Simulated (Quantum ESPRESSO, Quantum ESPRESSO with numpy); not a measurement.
# ZnO (zincite): gap against V/V0, fitted and tested on a withheld row

System: ZnO (zincite), 2 Zn and 2 O in the cell, space group P6_3mc. Cell as run: a = 3.282, b = 3.282, c = 5.278 Å, angles 90.0, 90.0, 120.0°, 4 atoms. From the study “ZnO (zincite): band edges against volume”.

Method: DFT PBE, scalar-relativistic, plane waves, PseudoDojo norm-conserving pseudopotentials, table sr-pbe-0.4.1-standard (Quantum ESPRESSO 7.5). Settings shared by all rows: cutoff 84 Ry, 9×9×4 k-mesh. A parabola through the 5 volumes nearest rest with the conduction minimum at Γ gives dE_g/dlnV = -1.72 eV at V/V0 = 1, and the pressures give a bulk modulus of 135 GPa there, so the gap moves by 13 meV/GPa. Semilocal functionals usually give gaps that are too small, and light masses that are too light along with them.

Results; the value marked ? is withheld:

```tsv
V/V0	gap (eV)
0.88	1.0291
0.91	0.9723
0.94	0.9175
0.96	0.8817
0.98	0.8465
1	0.8117
1.02	0.7776
1.04	?
1.06	0.7112
```

**Question.** Choose a law, fit it, and give the withheld gap (V/V0 = 1.04).

**Law.** While the same band edges bound the gap, it moves smoothly with the deformation; a parabola in u = ln(V/0.98) holds the slope and its change. In symbols, E_g = c0 + c1 u + c2 u², with gap in eV.

**Fit.** Least squares on 8 rows gives c0 = 0.846388, c1 = -1.71195 and c2 = -0.140753.

```tsv
V/V0	u	computed	fit	computed − fit
0.88	-0.10763	1.0291	1.02902	0.00008
0.91	-0.074108	0.9723	0.97248	-0.00018
0.94	-0.041673	0.9175	0.91749	0.00001
0.96	-0.020619	0.8817	0.88163	0.00007
0.98	0	0.8465	0.84639	0.00011
1	0.020203	0.8117	0.81174	-0.00004
1.02	0.040005	0.7776	0.77768	-0.00008
1.06	0.078472	0.7112	0.71118	0.00002
```

The slope at u = 0 is -1.71 eV per unit of ln V, the volume deformation potential of the gap.

**Prediction.** At V/V0 = 1.04, u = 0.059423, so the law predicts 0.74416 eV. The computed value is 0.7441 eV, within one unit of its last digit of the prediction. The row lies between fitted rows, so this is an interpolation. The miss is of the size of the rounding of the printed values.

Measured cost of this study's runs, whether or not they are used above (Quantum ESPRESSO's pw.x, PBE, ZnO, 4 atoms, cutoff 84 Ry), all on 4 MPI ranks of Arm Neoverse V1, shared host:

| run | k-mesh | dense mesh | runs | wall time |
| --- | --- | --- | --- | --- |
| SCF | 6×6×4 | – | 1 | 12 s |
| cell relaxation | 9×9×4 | – | 10 | 46 s to 2.3 min each |
| SCF | 9×9×4 | – | 1 | 26 s |
| states at fixed density | 18×18×8 | 18×18×8 | 9 | 44 to 52 s each |
| bands at fixed density | – | – | 18 | 19 to 37 s each |

Each time is that of one step. Some steps read the files of earlier runs, which need not all be listed here.

[Launcher and loader lines and one remark on files are left out of these logs.]

[Logs are printed without paths, hosts, clocks, repeated set-up lines and the standing remarks that a program may print on its own settings, such as how far it seeks lower states.]

[Hosts, paths, dates, database ids (printed as entryN), source tags and the programs' standing remarks are cut or masked in the printed files.]
